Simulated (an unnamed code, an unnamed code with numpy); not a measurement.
# BAs: the band gap under zero-point and thermal motion, part 2 of 2

Aim: by how much do lattice vibrations shift the gap of BAs at 0 K and on heating? The cell was relaxed beforehand at this level; its volume lies 2.8 % under that of the starting entry.

unnamed code; DFT LDA, scalar-relativistic, plane waves, PAW.

So far. Step 8 (Displaced supercell, sign -1): The run ends at a pressure of 0.79 GPa.

## 10. Phonons, k-mesh 12×12×12, q mesh 3×3×3

This step: DFT LDA, scalar-relativistic, plane waves, PAW (unnamed code).

System of this step: BAs. The structure is cubic, space group F-43m (No. 216). The conventional cell has a = 4.732 Å, b = 4.732 Å, c = 4.732 Å, α = 90.00°, β = 90.00°, γ = 90.00°. B has 4 As at 2.05 Å nearest. Nearest to As lie 4 B at 2.05 Å. Farther neighbours are not listed.

input.yaml

```yaml
crystal:
  lattice:
    - [0.0, 2.3660399277, 2.3660399277]
    - [2.3660399277, 0.0, 2.3660399277]
    - [2.3660399277, 2.3660399277, 0.0]
  atoms:
    - { symbol: B, position: [0.0, 0.0, 0.0] }
    - { symbol: As, position: [0.75, 0.75, 0.75] }
kpoints:
  mp_grid: { grid: [12, 12, 12] }
hamiltonian:
  xc: lda
scf:
  occupations: { method: fixed }
output:
  eigenvalues: true
phonons:
  method: dfpt
  qmesh: [3, 3, 3]
  temperatures: { t_max: 1000, t_step: 50 }
  qpath:
    path:
      - [[0.0, 0.0, 0.0], [0.5, 0.0, 0.5], [0.5, 0.25, 0.75], [0.375, 0.375, 0.75], [0.0, 0.0, 0.0], [0.5, 0.5, 0.5], [0.625, 0.25, 0.625], [0.5, 0.25, 0.75], [0.5, 0.5, 0.5], [0.375, 0.375, 0.75]]
      - [[0.625, 0.25, 0.625], [0.5, 0.0, 0.5]]
    npoints: 10
```

Run with:

```
$ dft run input.yaml --threads 16 --pin off --max-ram 61440MiB --backend cuda --events-out ev --progress --plain --runs-dir out
```

Run time: 5.7 s. Hardware: 1 × NVIDIA GB200 with 16 threads of Arm Neoverse V2, shared host; peak memory 1.3 GiB; 23 s of CPU time.

LO-TO term included. The phonon branches at the labelled points (cm⁻¹):

| point | branch 1 | branch 2 | branch 3 | branch 4 | branch 5 | branch 6 |
| --- | --- | --- | --- | --- | --- | --- |
| Γ | 0 | 0 | 0 | 700 | 700 | 704 |
| halfway | 150 | 150 | 233 | 670 | 670 | 724 |
| X | 191 | 191 | 319 | 629 | 629 | 736 |
| halfway | 203 | 214 | 304 | 629 | 636 | 728 |
| W | 215 | 251 | 274 | 628 | 645 | 719 |
| halfway | 201 | 246 | 284 | 630 | 644 | 721 |
| K | 187 | 245 | 290 | 632 | 642 | 723 |
| halfway | 132 | 172 | 237 | 675 | 681 | 710 |
| Γ | 0 | 0 | 0 | 700 | 700 | 704 |
| halfway | 110 | 110 | 225 | 686 | 686 | 710 |
| L | 139 | 139 | 310 | 673 | 673 | 710 |
| halfway | 165 | 205 | 297 | 655 | 661 | 714 |
| U | 187 | 245 | 290 | 632 | 642 | 723 |
| halfway | 201 | 246 | 284 | 630 | 644 | 721 |
| W | 215 | 251 | 274 | 628 | 645 | 719 |
| halfway | 175 | 216 | 293 | 648 | 660 | 714 |
| L | 139 | 139 | 310 | 673 | 673 | 710 |
| halfway | 165 | 205 | 297 | 655 | 661 | 714 |
| K | 187 | 245 | 290 | 632 | 642 | 723 |
| jump to U | 187 | 245 | 290 | 632 | 642 | 723 |
| halfway | 190 | 210 | 312 | 629 | 632 | 732 |
| X | 191 | 191 | 319 | 629 | 629 | 736 |

On this path the spectrum ends at 736 cm⁻¹ (at X). No branch goes imaginary on this path.

## 11. The crystal at rest, 54 atoms

System of this step: BAs. The cell holds 54 atoms: 27 B and 27 As. Cell: a = 10.038 Å, b = 10.038 Å, c = 10.038 Å, α = 60.0°, β = 60.0°, γ = 60.0°. It derives from BAs, repeated 3×3×3.

input.yaml

```yaml
crystal:
  lattice:
    - [0.0, 7.0981197831, 7.0981197831]
    - [7.0981197831, 0.0, 7.0981197831]
    - [7.0981197831, 7.0981197831, 0.0]
  atoms:
    - { symbol: B, position: [0.0, 0.0, 0.0] }
    - { symbol: B, position: [0.3333333333, 0.0, 0.0] }
    - { symbol: B, position: [0.6666666667, 0.0, 0.0] }
    - { symbol: B, position: [0.0, 0.3333333333, 0.0] }
    - { symbol: B, position: [0.3333333333, 0.3333333333, 0.0] }
    - { symbol: B, position: [0.6666666667, 0.3333333333, 0.0] }
    - { symbol: B, position: [0.0, 0.6666666667, 0.0] }
    - { symbol: B, position: [0.3333333333, 0.6666666667, 0.0] }
[... 42 atom lines left out ...]
    - { symbol: As, position: [0.9166666667, 0.5833333333, 0.9166666667] }
    - { symbol: As, position: [0.25, 0.9166666667, 0.9166666667] }
    - { symbol: As, position: [0.5833333333, 0.9166666667, 0.9166666667] }
    - { symbol: As, position: [0.9166666667, 0.9166666667, 0.9166666667] }
kpoints:
  mp_grid: { grid: [2, 2, 2] }
hamiltonian:
  xc: lda
scf:
  occupations: { method: gaussian, width: 0.01 }
  n_extra_bands: 13
output:
  stress: true
  eigenvalues: true
  eigenstates:
    kpoints:
      - [0.0, 0.0, 0.0]
      - [1.0, 0.204427724, 0.204427724]
      - [0.204427724, 1.0, 0.204427724]
      - [0.204427724, 0.204427724, 1.0]
```

Wall time 4.7 s (1 × NVIDIA GB200 with 16 threads); peak memory 1.4 GiB.

This step gave:

| Item | Value |
| --- | --- |
| free energy | -132934.7598 eV |
| pressure | 0.05142 GPa |
| energy per atom | -2461.7548 eV |

From the run's Fermi level; bands 1 to 243 are filled. Levels at the listed points:

| k1 | k2 | k3 | band 241 (eV) | band 242 (eV) | band 243 (eV) | band 244 (eV) | band 245 (eV) | band 246 (eV) |
| --- | --- | --- | --- | --- | --- | --- | --- | --- |
| 0 | 0 | 0 | -0.6041 | -0.6041 | -0.6041 | 0.6041 | 0.6041 | 0.6041 |
| 1 | 0.2044 | 0.2044 | -1.089 | -1.064 | -1.064 | 0.4966 | 0.906 | 1.163 |
| 0.2044 | 1 | 0.2044 | -1.089 | -1.064 | -1.064 | 0.4966 | 0.906 | 1.163 |
| 0.2044 | 0.2044 | 1 | -1.089 | -1.064 | -1.064 | 0.4966 | 0.906 | 1.163 |

The run ends at a pressure of 0.05 GPa.

## 12. The gap's renormalisation, supercell 3×3×3, supercell k mesh 2×2×2

This step: DFT LDA, scalar-relativistic, plane waves, PAW (unnamed code with numpy post-processing).

Numbers from this step:

```yaml
atoms: 54
zero_point_renormalisation: -87.9 meV
froehlich_term_left_out: -1.4 meV at 0 K: isotropic Froehlich term of the waves longer than the supercell, not in the shifts above
```

## 13. Another volume, V/V0 0.985

A slightly different volume, for the modes' and the gap's change with it.

This step: DFT LDA, scalar-relativistic, plane waves, PAW (unnamed code).

System of this step: BAs. The structure is cubic, space group F-43m (No. 216). The conventional cell has a = 4.708 Å, b = 4.708 Å, c = 4.708 Å, α = 90.00°, β = 90.00°, γ = 90.00°. Nearest to B lie 4 As at 2.04 Å. Nearest to As lie 4 B at 2.04 Å. Farther neighbours are not listed.

input.yaml

```yaml
crystal:
  lattice:
    - [0.0, 2.3541500791, 2.3541500791]
    - [2.3541500791, 0.0, 2.3541500791]
    - [2.3541500791, 2.3541500791, 0.0]
  atoms:
    - { symbol: B, position: [0.0, 0.0, 0.0] }
    - { symbol: As, position: [0.75, 0.75, 0.75] }
kpoints:
  mp_grid: { grid: [12, 12, 12] }
hamiltonian:
  xc: lda
scf:
  occupations: { method: fixed }
output:
  forces: true
  stress: true
  eigenvalues: true
```

It took 1.3 s on 1 × NVIDIA GB200 with 16 threads; peak memory 1 GiB.

This step gave:

- free energy: -4923.5262 eV
- pressure: 2.302 GPa
- energy per atom: -2461.7631 eV
- volume per atom: 13.05 Å³
- gap on the ground-state mesh: 1.096 eV
- direct gap on the ground-state mesh: 3.310 eV

At this level the gap is 1.10 eV on the k-mesh of the self-consistent run, which can miss the band edges.

## 14. Band edges at this volume, V/V0 0.985

input.yaml, the sections that differ from step 13:

```yaml
scf:
  occupations: { method: gaussian, width: 0.01 }
  n_extra_bands: 8
output:
  eigenvalues: true
  eigenstates: { kpoints: [[0.0, 0.0, 0.0], [0.0, 0.401475908, 0.401475908]] }
checkpoint:
  read: start.run
  write: ck
  compress: false
  write_wavefunctions: false
  write_every: 100000
# crystal, kpoints, hamiltonian: as in step 13
```

It took 1.4 s on 1 × NVIDIA GB200 with 16 threads; peak memory 1 GiB; 2.1 s of CPU time.

From the run's Fermi level; bands 1 to 9 are filled. Levels at the listed points:

| k1 | k2 | k3 | band 7 (eV) | band 8 (eV) | band 9 (eV) | band 10 (eV) | band 11 (eV) | band 12 (eV) |
| --- | --- | --- | --- | --- | --- | --- | --- | --- |
| 0 | 0 | 0 | -0.5481 | -0.5481 | -0.5481 | 2.762 | 2.762 | 2.762 |
| 0 | 0.4015 | 0.4015 | -7.984 | -4.572 | -4.572 | 0.543 | 1.607 | 10.15 |

## 15. Phonons, k-mesh 12×12×12, q mesh 3×3×3 (run 2)

input.yaml, the sections that differ from step 14:

```yaml
scf:
  occupations: { method: fixed }
output:
  eigenvalues: true
phonons:
  method: dfpt
  qmesh: [3, 3, 3]
  temperatures: { t_max: 1000, t_step: 50 }
  qpath:
    path:
      - [[0.0, 0.0, 0.0], [0.5, 0.0, 0.5], [0.5, 0.25, 0.75], [0.375, 0.375, 0.75], [0.0, 0.0, 0.0], [0.5, 0.5, 0.5], [0.625, 0.25, 0.625], [0.5, 0.25, 0.75], [0.5, 0.5, 0.5], [0.375, 0.375, 0.75]]
      - [[0.625, 0.25, 0.625], [0.5, 0.0, 0.5]]
    npoints: 10
# crystal, kpoints, hamiltonian: as in step 14
# checkpoint: removed
```

The job ended after 4.5 s (1 × NVIDIA GB200 with 16 threads; peak memory 1.3 GiB; 22 s of CPU time).

LO-TO term included. The phonon branches at the labelled points (cm⁻¹):

| point | branch 1 | branch 2 | branch 3 | branch 4 | branch 5 | branch 6 |
| --- | --- | --- | --- | --- | --- | --- |
| Γ | 0 | 0 | 0 | 711 | 711 | 716 |
| halfway | 151 | 151 | 236 | 682 | 682 | 736 |
| X | 191 | 191 | 324 | 643 | 643 | 749 |
| halfway | 204 | 214 | 309 | 643 | 650 | 742 |
| W | 216 | 253 | 278 | 643 | 657 | 733 |
| halfway | 202 | 248 | 289 | 644 | 657 | 735 |
| K | 188 | 247 | 295 | 646 | 655 | 737 |
| halfway | 133 | 173 | 241 | 687 | 692 | 723 |
| Γ | 0 | 0 | 0 | 711 | 711 | 716 |
| halfway | 111 | 111 | 228 | 698 | 698 | 722 |
| L | 139 | 139 | 316 | 686 | 686 | 723 |
| halfway | 165 | 207 | 302 | 667 | 674 | 728 |
| U | 188 | 247 | 295 | 646 | 655 | 737 |
| halfway | 202 | 248 | 289 | 644 | 657 | 735 |
| W | 216 | 253 | 278 | 643 | 657 | 733 |
| halfway | 175 | 218 | 297 | 661 | 672 | 728 |
| L | 139 | 139 | 316 | 686 | 686 | 723 |
| halfway | 165 | 207 | 302 | 667 | 674 | 728 |
| K | 188 | 247 | 295 | 646 | 655 | 737 |
| jump to U | 188 | 247 | 295 | 646 | 655 | 737 |
| halfway | 190 | 210 | 316 | 644 | 646 | 745 |
| X | 191 | 191 | 324 | 643 | 643 | 749 |

Between step 10 and this run (V/V0 0.985) the value for the highest frequency on the path or at a solved wavevector moves from 736 cm⁻¹ to 749 cm⁻¹.

## 16. Another volume, V/V0 1.015

The cell differs from the one that the last finished run ended in (a 3.329 → 3.363 Å, b 3.329 → 3.363 Å, c 3.329 → 3.363 Å).

input.yaml, the sections that differ from step 15:

```yaml
crystal:
  lattice:
    - [0.0, 2.3778114644, 2.3778114644]
    - [2.3778114644, 0.0, 2.3778114644]
    - [2.3778114644, 2.3778114644, 0.0]
  atoms:
    - { symbol: B, position: [0.0, 0.0, 0.0] }
    - { symbol: As, position: [0.75, 0.75, 0.75] }
output:
  forces: true
  stress: true
  eigenvalues: true
# kpoints, hamiltonian, scf: as in step 15
# phonons: removed
```

Elapsed: 1.3 s, on 1 × NVIDIA GB200 with 16 threads; peak memory 1 GiB.

Numbers from this step:

```
free energy                         : -4923.5264 eV
pressure                            : -2.115 GPa
energy per atom                     : -2461.7632 eV
volume per atom                     : 13.44 Å³
gap on the ground-state mesh        : 1.124 eV
direct gap on the ground-state mesh : 3.271 eV
```

Between step 13 and this run (V/V0 1.015) the value for the gap on the ground-state mesh moves from 1.10 eV to 1.12 eV.

## 17. Band edges at this volume, V/V0 1.015

input.yaml, the sections that differ from step 16:

```yaml
scf:
  occupations: { method: gaussian, width: 0.01 }
  n_extra_bands: 8
output:
  eigenvalues: true
  eigenstates: { kpoints: [[0.0, 0.0, 0.0], [0.0, 0.401475908, 0.401475908]] }
checkpoint:
  read: start.run
  write: ck
  compress: false
  write_wavefunctions: false
  write_every: 100000
# crystal, kpoints, hamiltonian: as in step 16
```

Wall time 2.4 s (1 × NVIDIA GB200 with 16 threads); peak memory 1 GiB; 2.4 s of CPU time.

## 18. Phonons, k-mesh 12×12×12, q mesh 3×3×3 (run 3)

input.yaml, the sections that differ from step 17:

```yaml
scf:
  occupations: { method: fixed }
output:
  eigenvalues: true
phonons:
  method: dfpt
  qmesh: [3, 3, 3]
  temperatures: { t_max: 1000, t_step: 50 }
  qpath:
    path:
      - [[0.0, 0.0, 0.0], [0.5, 0.0, 0.5], [0.5, 0.25, 0.75], [0.375, 0.375, 0.75], [0.0, 0.0, 0.0], [0.5, 0.5, 0.5], [0.625, 0.25, 0.625], [0.5, 0.25, 0.75], [0.5, 0.5, 0.5], [0.375, 0.375, 0.75]]
      - [[0.625, 0.25, 0.625], [0.5, 0.0, 0.5]]
    npoints: 10
# crystal, kpoints, hamiltonian: as in step 17
# checkpoint: removed
```

Run time: 4.2 s. Hardware: 1 × NVIDIA GB200 with 16 threads; peak memory 1.3 GiB.

LO-TO term included. The phonon branches at the labelled points (cm⁻¹):

| point | branch 1 | branch 2 | branch 3 | branch 4 | branch 5 | branch 6 |
| --- | --- | --- | --- | --- | --- | --- |
| Γ | 0 | 0 | 0 | 690 | 690 | 693 |
| halfway | 150 | 150 | 229 | 658 | 658 | 713 |
| X | 190 | 190 | 315 | 615 | 615 | 724 |
| halfway | 202 | 212 | 300 | 614 | 623 | 716 |
| W | 213 | 250 | 269 | 614 | 633 | 705 |
| halfway | 200 | 244 | 280 | 616 | 631 | 707 |
| K | 187 | 243 | 286 | 619 | 628 | 710 |
| halfway | 132 | 170 | 234 | 664 | 669 | 698 |
| Γ | 0 | 0 | 0 | 690 | 690 | 693 |
| halfway | 110 | 110 | 221 | 675 | 675 | 698 |
| L | 139 | 139 | 305 | 661 | 661 | 698 |
| halfway | 165 | 203 | 292 | 643 | 648 | 700 |
| U | 187 | 243 | 286 | 619 | 628 | 710 |
| halfway | 200 | 244 | 280 | 616 | 631 | 707 |
| W | 213 | 250 | 269 | 614 | 633 | 705 |
| halfway | 175 | 214 | 288 | 636 | 648 | 701 |
| L | 139 | 139 | 305 | 661 | 661 | 698 |
| halfway | 165 | 203 | 292 | 643 | 648 | 700 |
| K | 187 | 243 | 286 | 619 | 628 | 710 |
| jump to U | 187 | 243 | 286 | 619 | 628 | 710 |
| halfway | 190 | 208 | 307 | 616 | 618 | 720 |
| X | 190 | 190 | 315 | 615 | 615 | 724 |

For the highest frequency on the path or at a solved wavevector, step 10 gave 736 cm⁻¹; this run, with V/V0 1.015, gives 724 cm⁻¹.

## 19. Thermal expansion and the gap

Mode Grüneisen parameters and the bulk modulus give the expansion, and the volume potential turns it into a shift of the gap.

This step: DFT LDA, scalar-relativistic, plane waves, PAW (unnamed code with numpy post-processing).

Numbers from this step:

```
bulk modulus                            : 147.2 GPa
mean Grüneisen                          : 0.895
volume deformation potential of the gap : 0.887 eV
```

Modes matched by rank; isotropic. Lattice part, by row:

| T (K) | dV/V from the static cell (%) | volume expansion (1e-6/K) | gap shift (meV) |
| --- | --- | --- | --- |
| 0 | 0.743 | - | 6.6 |
| 100 | 0.75 | 2.49 | 6.7 |
| 200 | 0.797 | 7 | 7.1 |
| 300 | 0.889 | 11.1 | 7.9 |
| 400 | 1.014 | 13.7 | 9 |
| 600 | 1.318 | 16.3 | 11.7 |
| 800 | 1.656 | 17.4 | 14.7 |

## 20. What came out

| Item | Value |
| --- | --- |
| gap shift at 0 K, 2×2×2 cells (16 atoms) | -71 meV ± 4 |
| gap shift at 0 K, 3×3×3 cells (54 atoms) | -88 meV ± 2 |
| gap shift at 300 K, 3×3×3 cells (54 atoms) | -96 meV ± 3 |
| gap shift at 600 K, 3×3×3 cells (54 atoms) | -135 meV ± 4 |
| shift by zero-point expansion | 7 meV |
| further shift by expansion from 0 to 300 K | 1 meV |

Zero-point motion shifts the gap of BAs by about -88 meV in a supercell of 54 atoms. From 0 to 600 K the vibrations narrow the gap by 47 meV at fixed cell. The zero-point shift moves from -71 to -88 meV between the smallest and the largest supercell, so size matters more than the noise. The method is adiabatic and samples the harmonic distribution with a few configurations. The expansion comes from force constants on a 3×3×3 mesh. Spin–orbit coupling is left out, which can shift and split bands of the heavier elements.

Comparison with the measured values:

| quantity | measured | LDA | LDA, the unnamed code with numpy |
| --- | --- | --- | --- |
| lattice constant a (Å) | 4.7741 | 4.732 (-0.9 %) | - |
| band gap (least gap) (eV) | 1.82 | 1.10 (-0.72 eV) | - |
| bulk modulus (GPa) | 148 | - | 147 (-0.5 %) |

Measured values from arxiv:1906.04101 (2019) and arxiv:1911.11281 (2019).

How well it matches: The lattice constant a is off by -0.9 %: fair agreement. The band gap is off by -0.72 eV: a clear miss. Local and semilocal functionals usually give gaps below the measured ones. An optical gap can lie under the band gap by the exciton's binding. Zero-point and thermal motion shift the measured gap. The bulk modulus is off by -0.5 %: good agreement. The grades are ours: good and fair within 0.7 and 1.5 % for the lattice constant a and 5 and 12 % for the bulk modulus. Zero-point motion and thermal expansion (measured at up to 100 K) are not in the computed lattice constants and bulk modulus.

[Launcher and loader lines and one remark on files are left out of these logs.]

[Logs are printed without paths, hosts, clocks, repeated set-up lines and the standing remarks that a program may print on its own settings, such as how far it seeks lower states.]

[Hosts, paths, dates, database ids (printed as entryN), source tags and the programs' standing remarks are cut or masked in the printed files.]
